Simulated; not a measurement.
**The antisite C_Ca in CaZnC2O6 (R-3) at charge +2**

Wanted: the geometry of C_Ca at charge +2 in CaZnC2O6 (R-3), and the states that it brings. We take a cell of 80 host atoms with 1 Ca taken out and 1 C put in.

Program: an electronic-structure code. Level of theory: plane-wave PAW DFT, PBEsol and r2SCAN; relaxation and single points of a defect supercell at fixed charge in a uniform background. Results are calculated unless marked as measured.

## (1) The structure

The cell holds 80 atoms: 7 Ca, 8 Zn, 17 C and 48 O. Its edges and angles: a = 11.991 Å, b = 11.991 Å, c = 11.991 Å, α = 47.3°, β = 47.3°, γ = 47.3°. It derives from CaZnC2O6 (space group R-3). Nearest the centre at fractional (0.500, 0.500, 0.500): C71 at 0.00 Å, O20 at 2.35 Å, O29 at 2.35 Å, O56 at 2.35 Å, O67 at 2.35 Å, O48 at 2.35 Å, O35 at 2.35 Å, C43 at 3.13 Å. The cell carries charge +2.

Coordinates:

```xyz
80
Lattice="4.8097 2.7769 10.6271 -4.8097 2.7769 10.6271 0.0000 -5.5538 10.6271" Properties=species:S:1:pos:R:3 pbc="T T T"
Ca    0.0000    0.0000    0.0000
Zn    0.0000    0.0000    7.9703
C     0.0000    0.0000   12.0786
C     0.0000    0.0000    3.8620
O     1.6693   -0.3290    6.7419
O    -0.5497    1.6101    6.7419
O    -1.1195   -1.2811    6.7419
O    -1.6693    0.3290    9.1987
O     0.5497   -1.6101    9.1987
O     1.1195    1.2811    9.1987
Ca    0.0000   -2.7769    5.3136
Zn    0.0000   -2.7769   13.2839
C     0.0000   -2.7769   17.3922
C     0.0000   -2.7769    9.1756
O     1.6693   -3.1059   12.0555
O    -0.5497   -1.1668   12.0555
O    -1.1195   -4.0580   12.0555
O    -1.6693   -2.4479   14.5123
O     0.5497   -4.3870   14.5123
O     1.1195   -1.4957   14.5123
Ca   -2.4049    1.3884    5.3136
Zn   -2.4049    1.3884   13.2839
C    -2.4049    1.3884   17.3922
C    -2.4049    1.3884    9.1756
O    -0.7356    1.0595   12.0555
O    -2.9546    2.9986   12.0555
O    -3.5244    0.1073   12.0555
O    -4.0741    1.7174   14.5123
O    -1.8551   -0.2217   14.5123
O    -1.2853    2.6696   14.5123
Ca   -2.4049   -1.3884   10.6271
Zn   -2.4049   -1.3884   18.5974
C    -2.4049   -1.3884   22.7057
C    -2.4049   -1.3884   14.4891
O    -0.7356   -1.7174   17.3690
O    -2.9546    0.2217   17.3690
O    -3.5244   -2.6696   17.3690
O    -4.0741   -1.0595   19.8258
O    -1.8551   -2.9986   19.8258
O    -1.2853   -0.1073   19.8258
Ca    2.4049    1.3884    5.3136
Zn    2.4049    1.3884   13.2839
C     2.4049    1.3884   17.3922
C     2.4049    1.3884    9.1756
O     4.0741    1.0595   12.0555
O     1.8551    2.9986   12.0555
O     1.2853    0.1073   12.0555
O     0.7356    1.7174   14.5123
O     2.9546   -0.2217   14.5123
O     3.5244    2.6696   14.5123
Ca    2.4049   -1.3884   10.6271
Zn    2.4049   -1.3884   18.5974
C     2.4049   -1.3884   22.7057
C     2.4049   -1.3884   14.4891
O     4.0741   -1.7174   17.3690
O     1.8551    0.2217   17.3690
O     1.2853   -2.6696   17.3690
O     0.7356   -1.0595   19.8258
O     2.9546   -2.9986   19.8258
O     3.5244   -0.1073   19.8258
Ca    0.0000    2.7769   10.6271
Zn    0.0000    2.7769   18.5974
C     0.0000    2.7769   22.7057
C     0.0000    2.7769   14.4891
O     1.6693    2.4479   17.3690
O    -0.5497    4.3870   17.3690
O    -1.1195    1.4957   17.3690
O    -1.6693    3.1059   19.8258
O     0.5497    1.1668   19.8258
O     1.1195    4.0580   19.8258
C     0.0000    0.0000   15.9407
Zn    0.0000    0.0000   23.9110
C     0.0000    0.0000   28.0193
C     0.0000    0.0000   19.8027
O     1.6693   -0.3290   22.6826
O    -0.5497    1.6101   22.6826
O    -1.1195   -1.2811   22.6826
O    -1.6693    0.3290   25.1394
O     0.5497   -1.6101   25.1394
O     1.1195    1.2811   25.1394
```

Screening for the image-charge correction: ε∞ = (3.38, 3.38, 2.61), ε0 = (10.54, 10.54, 8.61), from a response run on this crystal (DFPT, PBEsol) at that run's own cell.

The cell's shortest repeat is 9.6 Å.

The total moment is held at 2 μB.

## (2) Geometry, PBEsol

Each atom starts 0.05 Å or so off its site in a random direction: a symmetric start keeps its symmetry, and would miss off-centre moves and Jahn–Teller distortions. Forces are taken at one point at (¼, ¼, ¼). The cell holds 2 electrons fewer than the neutral one, with a uniform background that keeps it neutral on the whole. The moment is locked at 2 μB to get this spin state; other moments, where tried, are runs of their own.

A first try with fixed occupations did not converge (89 cycles in all, 5.7 min). This run has a Fermi–Dirac width of 0.01 eV.

Input file qp2_M2.relax_smeared/input.yaml:

```yaml
crystal:
  lattice:
    - [2.40485163, 1.38844172, 5.31355129]
    - [-2.40485163, 1.38844172, 5.31355129]
    - [0.0, -2.77688349, 5.31355127]
  atoms:
    - { symbol: Ca, position: [0.0, 0.0, 0.0] }
    - { symbol: Zn, position: [0.5, 0.5, 0.5] }
    - { symbol: C, position: [0.75772416, 0.75772416, 0.75772416] }
    - { symbol: C, position: [0.24227584, 0.24227584, 0.24227584] }
    - { symbol: O, position: [0.73051136, 0.03638481, 0.50192049] }
    - { symbol: O, position: [0.50192049, 0.73051136, 0.03638481] }
    - { symbol: O, position: [0.03638481, 0.50192049, 0.73051136] }
    - { symbol: O, position: [0.26948864, 0.96361519, 0.49807951] }
    - { symbol: O, position: [0.49807951, 0.26948864, 0.96361519] }
    - { symbol: O, position: [0.96361519, 0.49807951, 0.26948864] }
  supercell: [2, 2, 2]
  defects: [{ substitution: { at: 70, symbol: C } }]
total_charge: 2
basis:
  ecutwfc: 420
  xc_grid: 2
hamiltonian:
  xc: pbesol
kpoints:
  mp_grid: { grid: [1, 1, 1], shift: [0.25, 0.25, 0.25] }
magnetization:
  spin_polarized: true
  initial_magnetization: 2
  spin_locking: { lock_magnetization: hard }
scf:
  occupations: { method: fermi_dirac, width: 0.01 }
  max_iter: 60
output:
  forces: true
  charged_corrections: { epsilon: [3.38, 3.38, 2.61], static_epsilon: [10.54, 10.54, 8.61] }
relax:
  f_tol: 0.02
  max_steps: 80
  random_displacement: { amplitude: 0.05, seed: 5490 }
checkpoint:
  write: "../qp2_M2.relax_smeared.run"
  compress: false
  write_wavefunctions: true
  write_every: 100000
```

Command:

```bash
dft run input.yaml --threads 4 --pin off --max-ram 7536MiB --backend cpu --events-out ev --progress --plain --runs-dir out
```

Numbers of over 12 decimals in the logs are rounded to 6 here.

Log:

```text
[... repeated set-up lines and file paths are left out, and long positions are rounded to six places ...]
Engine: dft, aarch64-unknown-linux-gnu
Pseudopotentials: kind: paw
Pseudopotential: Ca, paw, valence charge 10, recommended cutoff 420 eV (normal), Ca.paw
Pseudopotential: Zn, paw, valence charge 12, recommended cutoff 420 eV (normal), Zn.paw
Pseudopotential: C, paw, valence charge 4, recommended cutoff 420 eV (normal), C.paw
Pseudopotential: O, paw, valence charge 6, recommended cutoff 420 eV (normal), O.paw
Functional definition: PBEsol
  exchange = pbesol_x
  correlation = pbesol_c
Crystal: 80 atoms, lattice volume = 851.613 Å³
Basis set: ecut = 420 eV, 16631 PW (Γ), exchange–correlation on 162×162×162 points (8 copies of the dense FFT grid, shifted against one another)
Bands: 341, of which v1, the nominal top of the filled ones, is band 260 counted from 1 (259 counted from 0)
Symmetry: 1 space group operations
k-points: 1
Non-local potential: Ca, projectors of the file, l = 0: 3, l = 1: 2, l = 2: 2
Non-local potential: Zn, projectors of the file, l = 0: 2, l = 1: 2, l = 2: 3, l = 3: 1
Non-local potential: C, projectors of the file, l = 0: 2, l = 1: 2, l = 2: 1
Non-local potential: O, projectors of the file, l = 0: 2, l = 1: 2, l = 2: 1
PAW form: soft (Blöchl's): semilocal exchange-correlation on the pseudo side does not see the compensation charge
PAW frozen core: Ca, regenerated for the run's functional, and the local potential with it (the file was generated under x = pbe(κ = 0.804, μ = 0.219515), c = pbe(β = 0.066725))
PAW frozen core: Zn, regenerated for the run's functional, and the local potential with it (the file was generated under x = pbe(κ = 0.804, μ = 0.219515), c = pbe(β = 0.066725))
PAW frozen core: C, regenerated for the run's functional, and the local potential with it (the file was generated under x = pbe(κ = 0.804, μ = 0.219515), c = pbe(β = 0.066725))
PAW frozen core: O, regenerated for the run's functional, and the local potential with it (the file was generated under x = pbe(κ = 0.804, μ = 0.219515), c = pbe(β = 0.066725))
PAW one-centre angular grid: Ca, 110 points (default); XC on 64 Gauss nodes
PAW one-centre angular grid: Zn, 590 points (default); XC on 64 Gauss nodes
PAW one-centre angular grid: C, 110 points (default); XC on 64 Gauss nodes
PAW one-centre angular grid: O, 110 points (default); XC on 64 Gauss nodes
Starting moments: Σ|m| = 2 μB on 80 of 80 sites
Initial wavefunctions: pseudopotential atomic-orbital guess
Functional: x = pbesol(κ = 0.804, μ = 0.123457), c = pbesol(β = 0.046)
SCF iter   1: F=—  HF=-70001.096771 eV  |F-HF|=—  |Δ(HF+E_count)|=         —  Δρ=6.86e-2 (↑6.36e-2 ↓6.86e-2)  dr2=1.84e2  dr2_m=8.06e-1  M=2.000 μB ∫|m|=2.069 μB  β_m=0.30  ethr=3.10e-3  ⟨swp⟩=8.0  Hψ=3246  notcnv=0  defer=82
preconditioner: auto → Resta (q_TF=auto, 2.513 Å⁻¹)  ε∞=4.5  [insulator: Δε(μ)=0.157 eV  Ē_g=15.234 eV  σ=0.010 eV  W_gap=1.00  n_scr=218 (ndim 8)  ℏωp=28.6 eV  f_vac=0.000  D(μ)=0.08/eV (n_scr^D=0)  ε∞_Penn≈4.5]
spin=Collinear: Resta preconditioning applied to the charge; magnetization (m = ρ↑ − ρ↓) channel mixes plain (no charge-response kernel on spin).
SCF iter   2: F=—  HF=-69963.672223 eV  |F-HF|=—  |Δ(HF+E_count)|=    3.74e1  Δρ=4.12e-2 (↑3.85e-2 ↓4.12e-2)  dr2=7.07e1  dr2_m=4.85e-1  M=2.000 μB ∫|m|=2.171 μB  β_m=0.47  ethr=3.10e-3  ⟨swp⟩=3.0  Hψ=1322  notcnv=0  defer=146
SCF iter   3: F=—  HF=-69945.470913 eV  |F-HF|=—  |Δ(HF+E_count)|=    1.82e1  Δρ=2.75e-2 (↑1.86e-2 ↓2.75e-2)  dr2=1.96e1  dr2_m=4.84e-1  M=2.000 μB ∫|m|=2.247 μB  β_m=0.45  ethr=3.10e-3  ⟨swp⟩=3.0  Hψ=1326  notcnv=0  defer=151
SCF iter   4: F=—  HF=-69942.253088 eV  |F-HF|=—  |Δ(HF+E_count)|=    3.22e0  Δρ=1.48e-2 (↑8.66e-3 ↓1.48e-2)  dr2=5.07e0  dr2_m=2.95e-1  M=2.000 μB ∫|m|=2.403 μB  β_m=0.58  ethr=3.10e-3  ⟨swp⟩=2.5  Hψ=1230  notcnv=0  defer=150
SCF iter   5: F=—  HF=-69941.705158 eV  |F-HF|=—  |Δ(HF+E_count)|=   5.48e-1  Δρ=1.17e-2 (↑5.71e-3 ↓1.17e-2)  dr2=3.02e0  dr2_m=1.89e-1  M=2.000 μB ∫|m|=2.343 μB  β_m=0.61  ethr=9.76e-4  ⟨swp⟩=2.5  Hψ=976  notcnv=0  defer=150
SCF iter   6: F=—  HF=-69941.453355 eV  |F-HF|=—  |Δ(HF+E_count)|=   2.52e-1  Δρ=8.33e-3 (↑3.69e-3 ↓8.33e-3)  dr2=1.44e0  dr2_m=8.76e-2  M=2.000 μB ∫|m|=2.354 μB  β_m=0.61  ethr=5.81e-4  ⟨swp⟩=3.0  Hψ=1245  notcnv=0  defer=150
SCF iter   7: F=—  HF=-69941.361159 eV  |F-HF|=—  |Δ(HF+E_count)|=   9.22e-2  Δρ=3.91e-3 (↑2.07e-3 ↓3.91e-3)  dr2=4.18e-1  dr2_m=1.78e-2  M=2.000 μB ∫|m|=2.312 μB  β_m=0.60  ethr=2.76e-4  ⟨swp⟩=3.0  Hψ=1040  notcnv=0  defer=150
SCF iter   8: F=—  HF=-69941.341100 eV  |F-HF|=—  |Δ(HF+E_count)|=   2.01e-2  Δρ=5.04e-3 (↑1.19e-3 ↓5.04e-3)  dr2=3.63e-1  dr2_m=4.24e-2  M=2.000 μB ∫|m|=2.296 μB  β_m=0.51  ethr=8.03e-5  ⟨swp⟩=2.0  Hψ=923  notcnv=0  defer=150
SCF iter   9: F=—  HF=-69941.330810 eV  |F-HF|=—  |Δ(HF+E_count)|=   1.03e-2  Δρ=2.91e-3 (↑8.28e-4 ↓2.91e-3)  dr2=1.68e-1  dr2_m=1.38e-2  M=2.000 μB ∫|m|=2.276 μB  β_m=0.48  ethr=6.98e-5  ⟨swp⟩=2.0  Hψ=861  notcnv=0  defer=150
SCF iter  10: F=—  HF=-69941.331712 eV  |F-HF|=—  |Δ(HF+E_count)|=   9.03e-4  Δρ=2.04e-3 (↑5.25e-4 ↓2.04e-3)  dr2=6.36e-2  dr2_m=7.45e-3  M=2.000 μB ∫|m|=2.266 μB  β_m=0.46  ethr=3.23e-5  ⟨swp⟩=2.0  Hψ=669  notcnv=0  defer=150
SCF iter  11: F=—  HF=-69941.332854 eV  |F-HF|=—  |Δ(HF+E_count)|=   1.14e-3  Δρ=1.35e-3 (↑3.67e-4 ↓1.35e-3)  dr2=2.45e-2  dr2_m=3.10e-3  M=2.000 μB ∫|m|=2.258 μB  β_m=0.45  ethr=1.22e-5  ⟨swp⟩=2.0  Hψ=690  notcnv=0  defer=150
SCF iter  12: F=—  HF=-69941.333287 eV  |F-HF|=—  |Δ(HF+E_count)|=   4.32e-4  Δρ=8.58e-4 (↑2.60e-4 ↓8.58e-4)  dr2=1.05e-2  dr2_m=1.18e-3  M=2.000 μB ∫|m|=2.255 μB  β_m=0.41  ethr=4.72e-6  ⟨swp⟩=3.0  Hψ=936  notcnv=0  defer=150
SCF iter  13: F=—  HF=-69941.333531 eV  |F-HF|=—  |Δ(HF+E_count)|=   2.44e-4  Δρ=3.31e-4 (↑1.85e-4 ↓3.31e-4)  dr2=2.25e-3  dr2_m=1.32e-4  M=2.000 μB ∫|m|=2.251 μB  β_m=0.38  ethr=2.02e-6  ⟨swp⟩=1.5  Hψ=533  notcnv=0  defer=150
SCF iter  14: F=—  HF=-69941.334542 eV  |F-HF|=—  |Δ(HF+E_count)|=   1.01e-3  Δρ=3.08e-4 (↑8.32e-5 ↓3.08e-4)  dr2=1.07e-3  dr2_m=1.89e-4  M=2.000 μB ∫|m|=2.250 μB  β_m=0.37  ethr=4.32e-7  ⟨swp⟩=2.5  Hψ=848  notcnv=0  defer=150
SCF iter  15: F=—  HF=-69941.334563 eV  |F-HF|=—  |Δ(HF+E_count)|=   2.10e-5  Δρ=1.61e-4 (↑5.91e-5 ↓1.61e-4)  dr2=3.75e-4  dr2_m=4.65e-5  M=2.000 μB ∫|m|=2.249 μB  β_m=0.36  ethr=2.06e-7  ⟨swp⟩=2.0  Hψ=741  notcnv=0  defer=150
SCF iter  16: F=—  HF=-69941.334571 eV  |F-HF|=—  |Δ(HF+E_count)|=   7.78e-6  Δρ=1.08e-4 (↑4.00e-5 ↓1.08e-4)  dr2=1.57e-4  dr2_m=2.62e-5  M=2.000 μB ∫|m|=2.248 μB  β_m=0.36  ethr=7.22e-8  ⟨swp⟩=2.0  Hψ=784  notcnv=0  defer=150
[...]
SCF iter   4: F=—  HF=-69949.510139 eV  |F-HF|=—  |Δ(HF+E_count)|=   7.23e-4  Δρ=9.50e-5 (↑5.73e-5 ↓9.50e-5)  dr2=1.84e-4  dr2_m=1.26e-5  M=2.000 μB ∫|m|=2.151 μB  β_m=0.45  ethr=5.24e-7  ⟨swp⟩=2.0  Hψ=1019  notcnv=0  defer=150
SCF iter   5: F=—  HF=-69949.510138 eV  |F-HF|=—  |Δ(HF+E_count)|=   1.10e-6  Δρ=3.85e-5 (↑3.33e-5 ↓3.85e-5)  dr2=6.60e-5  dr2_m=1.13e-6  M=2.000 μB ∫|m|=2.151 μB  β_m=0.67  ethr=3.53e-8  ⟨swp⟩=1.0  Hψ=532  notcnv=0  defer=150
SCF iter   6: F=—  HF=-69949.511063 eV  |F-HF|=—  |Δ(HF+E_count)|=   9.25e-4  Δρ=1.24e-4 (↑1.81e-5 ↓1.24e-4)  dr2=1.98e-4  dr2_m=2.61e-5  M=2.000 μB ∫|m|=2.151 μB  β_m=0.48  ethr=1.27e-8  ⟨swp⟩=2.0  Hψ=933  notcnv=0  defer=150  recentre
SCF iter   7: F=—  HF=-69949.511055 eV  |F-HF|=—  |Δ(HF+E_count)|=   7.98e-6  Δρ=3.28e-5 (↑1.19e-5 ↓3.28e-5)  dr2=2.81e-5  dr2_m=1.67e-6  M=2.000 μB ∫|m|=2.151 μB  β_m=0.50  ethr=1.27e-8  ⟨swp⟩=2.0  Hψ=931  notcnv=0  defer=150
SCF iter   8: F=—  HF=-69949.511053 eV  |F-HF|=—  |Δ(HF+E_count)|=   1.97e-6  Δρ=8.88e-6 (↑7.34e-6 ↓8.88e-6)  dr2=7.99e-6  dr2_m=9.74e-8  M=2.000 μB ∫|m|=2.151 μB  β_m=0.67  ethr=5.40e-9  ⟨swp⟩=1.0  Hψ=532  notcnv=0  defer=150
SCF iter   9: F=—  HF=-69949.511053 eV  |F-HF|=—  |Δ(HF+E_count)|=   4.63e-7  Δρ=6.41e-6 (↑4.37e-6 ↓6.41e-6)  dr2=2.60e-6  dr2_m=3.53e-8  M=2.000 μB ∫|m|=2.151 μB  β_m=0.69  ethr=1.54e-9  ⟨swp⟩=2.0  Hψ=979  notcnv=0  defer=150
SCF iter  10: F=—  HF=-69949.511053 eV  |F-HF|=—  |Δ(HF+E_count)|=   2.20e-7  Δρ=6.43e-6 (↑2.80e-6 ↓6.43e-6)  dr2=1.52e-6  dr2_m=5.97e-8  M=2.000 μB ∫|m|=2.151 μB  β_m=0.69  ethr=5.00e-10  ⟨swp⟩=2.0  Hψ=762  notcnv=0  defer=150
SCF iter  11: F=—  HF=-69949.511052 eV  |F-HF|=—  |Δ(HF+E_count)|=   9.41e-8  Δρ=6.70e-6 (↑2.23e-6 ↓6.70e-6)  dr2=1.03e-6  dr2_m=6.78e-8  M=2.000 μB ∫|m|=2.151 μB  β_m=0.62  ethr=2.92e-10  ⟨swp⟩=2.0  Hψ=754  notcnv=0  defer=150
SCF iter  12: F=—  HF=-69949.511052 eV  |F-HF|=—  |Δ(HF+E_count)|=   6.78e-8  Δρ=3.76e-6 (↑1.15e-6 ↓3.76e-6)  dr2=4.46e-7  dr2_m=2.31e-8  M=2.000 μB ∫|m|=2.151 μB  β_m=0.68  ethr=1.99e-10  ⟨swp⟩=2.0  Hψ=708  notcnv=0  defer=150
SCF iter  13: F=—  HF=-69949.511052 eV  |F-HF|=—  |Δ(HF+E_count)|=   2.70e-8  Δρ=2.74e-6 (↑9.38e-7 ↓2.74e-6)  dr2=1.90e-7  dr2_m=1.15e-8  M=2.000 μB ∫|m|=2.151 μB  β_m=0.60  ethr=8.59e-11  ⟨swp⟩=2.0  Hψ=746  notcnv=0  defer=150
SCF iter  14: F=-69949.511052 eV  HF=-69949.511052 eV  |F-HF|=5.64e-8  |Δ(HF+E_count)|=   1.80e-8  Δρ=6.48e-7 (↑5.63e-7 ↓6.48e-7)  dr2=7.12e-8  dr2_m=1.09e-10  M=2.000 μB ∫|m|=2.151 μB  ethr=1.92e-11  ⟨swp⟩=3.0  Hψ=1608  notcnv=0
SCF 23 converged in 14 iterations: F = -69949.511052 eV  dr2 = 7.12e-8
relax step  23: F+E_penalty+E_count = -69949.51105231 eV  Δ(F+E_penalty+E_count) = -3.235e-4 eV  max|allowed force component| = 1.843e-2 eV/Å  Δτ_max = 0.0049 Å  (14 SCF iters, accepted)
NSCF: frozen V_eff on 1 k-points
the band table was solved once a step of the walk had ended and its energy, with any forces and stress, was formed, with the checks that follow a solve (2619 applications of the Hamiltonian). They found nothing against the state; [...]
SCF converged after 14 iterations
Stability checked in part: among states of this total moment the steps that led to this state did not find it unstable. No probe was made; neither looks for a lower state of another moment (fixed_total_moment; see scf.lower_state_search)
Magnetization: 2.0000 μB (261.0000 up, 259.0000 down)
Absolute magnetization: 2.1548 μB (∫|ρ↑−ρ↓|, with the PAW one-centre terms)
Spin contamination: 0.0027 ħ² per cell (⟨S²⟩ above its minimum at these occupations)
Per-site moments (μB) at R_I (Å): [(0.00013163, 0.957681), (0.000605658, 0.811565), (-0.00115813, 0.530114), [... 77 left out ...]
Free energy (F): -69949.511052 eV
Harris-Foulkes:  -69949.511052 eV  (|F-HF|=5.64e-8)
Internal energy: -69949.498467 eV  (E = F + TS)
E sigma→0 (E₀):  -69949.504760 eV
Entropy (-TS):   -0.012586 eV (-0.157 meV/atom)
Fermi energy:    5.962062 (↑ 7.940275, ↓ 5.394213) eV
--- Per-component energies (eV) ---
  E_band       = -2010.737249
  E_kinetic    = 12913.453483
  E_local      = -40311.771051  (includes V_loc(G=0)·N_el)
  E_nonlocal   = 8221.589754
  E_hartree    = 14879.106960
  E_xc         = -6281.612548
  E_vxc        = -7026.596975  (∫ρ·V_xc dr)
  E_paw        = -29191.148443  (= ΣΔE_a)
  E_vpaw       = -5565.742045  (= ΣTr[D̂ρ^β])
  E_aug_tail   = 0.115948  (compensation charges beyond the density's cutoff)
  E_ewald      = -30188.495499
  E_core_change = 9.262928  (= ΣΔE_core)
  E_smearing   = -0.012586  (= −TS)
  E_closure    = -0.000000  (closes the sum)
  E_deformation_potential = 27.599873  (in the stress; not in F)
  Σ components = -69949.511052   (vs F -69949.511052, Δ=0.00e0)
--- Forces (eV/Å), atoms counted from 1 ---
  atom   1  Ca     0.00103507    -0.00072819     0.00042546
  atom   2  Zn    -0.00227329     0.00332615    -0.00010855
  [... 17 atoms left out ...]
  atom  20  O     -0.00227981    -0.00114097    -0.00649750
  [... 8 atoms left out ...]
  atom  29  O      0.00054725     0.00363808    -0.00013143
  [... 4 atoms left out ...]
  atom  34  C     -0.00175278    -0.00233261     0.00148436
  atom  35  O      0.00029600    -0.00186908     0.00056874
  [... 12 atoms left out ...]
  atom  48  O      0.00259646    -0.00230831    -0.00280737
  [... 5 atoms left out ...]
  atom  54  C      0.00931768     0.00655166    -0.00515439
  [... 1 atom left out ...]
  atom  56  O      0.00799549     0.00556602    -0.00963073
  [... 7 atoms left out ...]
  atom  64  C      0.00477392     0.00511564    -0.00362495
  [... 2 atoms left out ...]
  atom  67  O      0.00015243     0.00831628     0.00067660
  [... 3 atoms left out ...]
  atom  71  C      0.00084660    -0.00527026     0.00054964
  [... 9 atoms left out ...]
  max |Σ_I F_I| component: 2.40e-4 eV/Å
--- Charged-cell corrections in eV (Makov–Payne, q = +2.000 e, ε = [10.540, 10.540, 8.610]) ---
  F (periodic)     = -69949.511052  (uncorrected; the corrections below are reported, never added to it)
  E_corr1          = +0.859934  (monopole, q²α_M/2ε̄L, of the cell on which ε is isotropic)
  F Makov-Payne    = -69948.651118  (F + E_corr1; no measured alignment; for a localised charge, not one spread in a band: unchecked)
  no potential alignment in this run, which stands beside a crystal: run the host's input off dft write-host-input, and read the two finished runs by dft place-levels (neither reads a slab, a wire or a sheet, whose cell leaves a vacuum)
--- Band table (eV) ---
  k-point 0 ↑: bands = ["-32.7096", "-32.6010", "-32.5544", "-32.5061", [... 333 left out ...] "15.5534", "15.6109", "15.6766", "15.7952"]
  k-point 0 ↓: bands = ["-32.7087", "-32.6008", "-32.5534", "-32.5061", [... 333 left out ...] "15.5938", "15.6734", "15.7182", "15.8277"]
--- Relaxed structure (23 steps of the walk, 18 accepted, 0 SCFs on fresh bases) ---
  F+E_penalty+E_count = -69949.51105231 eV   max|allowed force component| = 1.843e-2 eV/Å
  atoms:
    - { symbol: Ca, position: [0.002888, -0.007296, 0.008554] }
    - { symbol: Zn, position: [0.261195, 0.254383, 0.247664] }
    [... 17 atoms left out ...]
    - { symbol: O, position: [0.525214, 0.269851, 0.634909] }
    [... 8 atoms left out ...]
    - { symbol: O, position: [0.242301, 0.630043, 0.481865] }
    [... 4 atoms left out ...]
    - { symbol: C, position: [0.119191, 0.618947, 0.620606] }
    - { symbol: O, position: [0.430010, 0.466645, 0.695050] }
    [... 12 atoms left out ...]
    - { symbol: O, position: [0.630401, 0.475447, 0.241097] }
    [... 5 atoms left out ...]
    - { symbol: C, position: [0.653685, 0.123533, 0.614377] }
    [... 1 atom left out ...]
    - { symbol: O, position: [0.711934, 0.352513, 0.543845] }
    [... 7 atoms left out ...]
    - { symbol: C, position: [0.618938, 0.614444, 0.119060] }
    [... 2 atoms left out ...]
    - { symbol: O, position: [0.512151, 0.788313, 0.334703] }
    [... 3 atoms left out ...]
    - { symbol: C, position: [0.553272, 0.397358, 0.580499] }
    [... 9 atoms left out ...]
```

The job ended after 35 min (4 threads of Arm Neoverse N1, shared host; peak memory 3.6 GiB).

[end of part 1 of 2]

[Logs are printed without paths, hosts, clocks, repeated set-up lines and the standing remarks that a program may print on its own settings, such as how far it seeks lower states.]

[Hosts, paths, dates, database ids (printed as entryN), source tags and the programs' standing remarks are cut or masked in the printed files.]

[A defect's name tells the site on which it was built; relaxed atoms can leave that site.]

[For some hosts the program warned that the k-mesh of the response run may be too coarse for force constants and the static dielectric constant; such warnings are not shown here.]
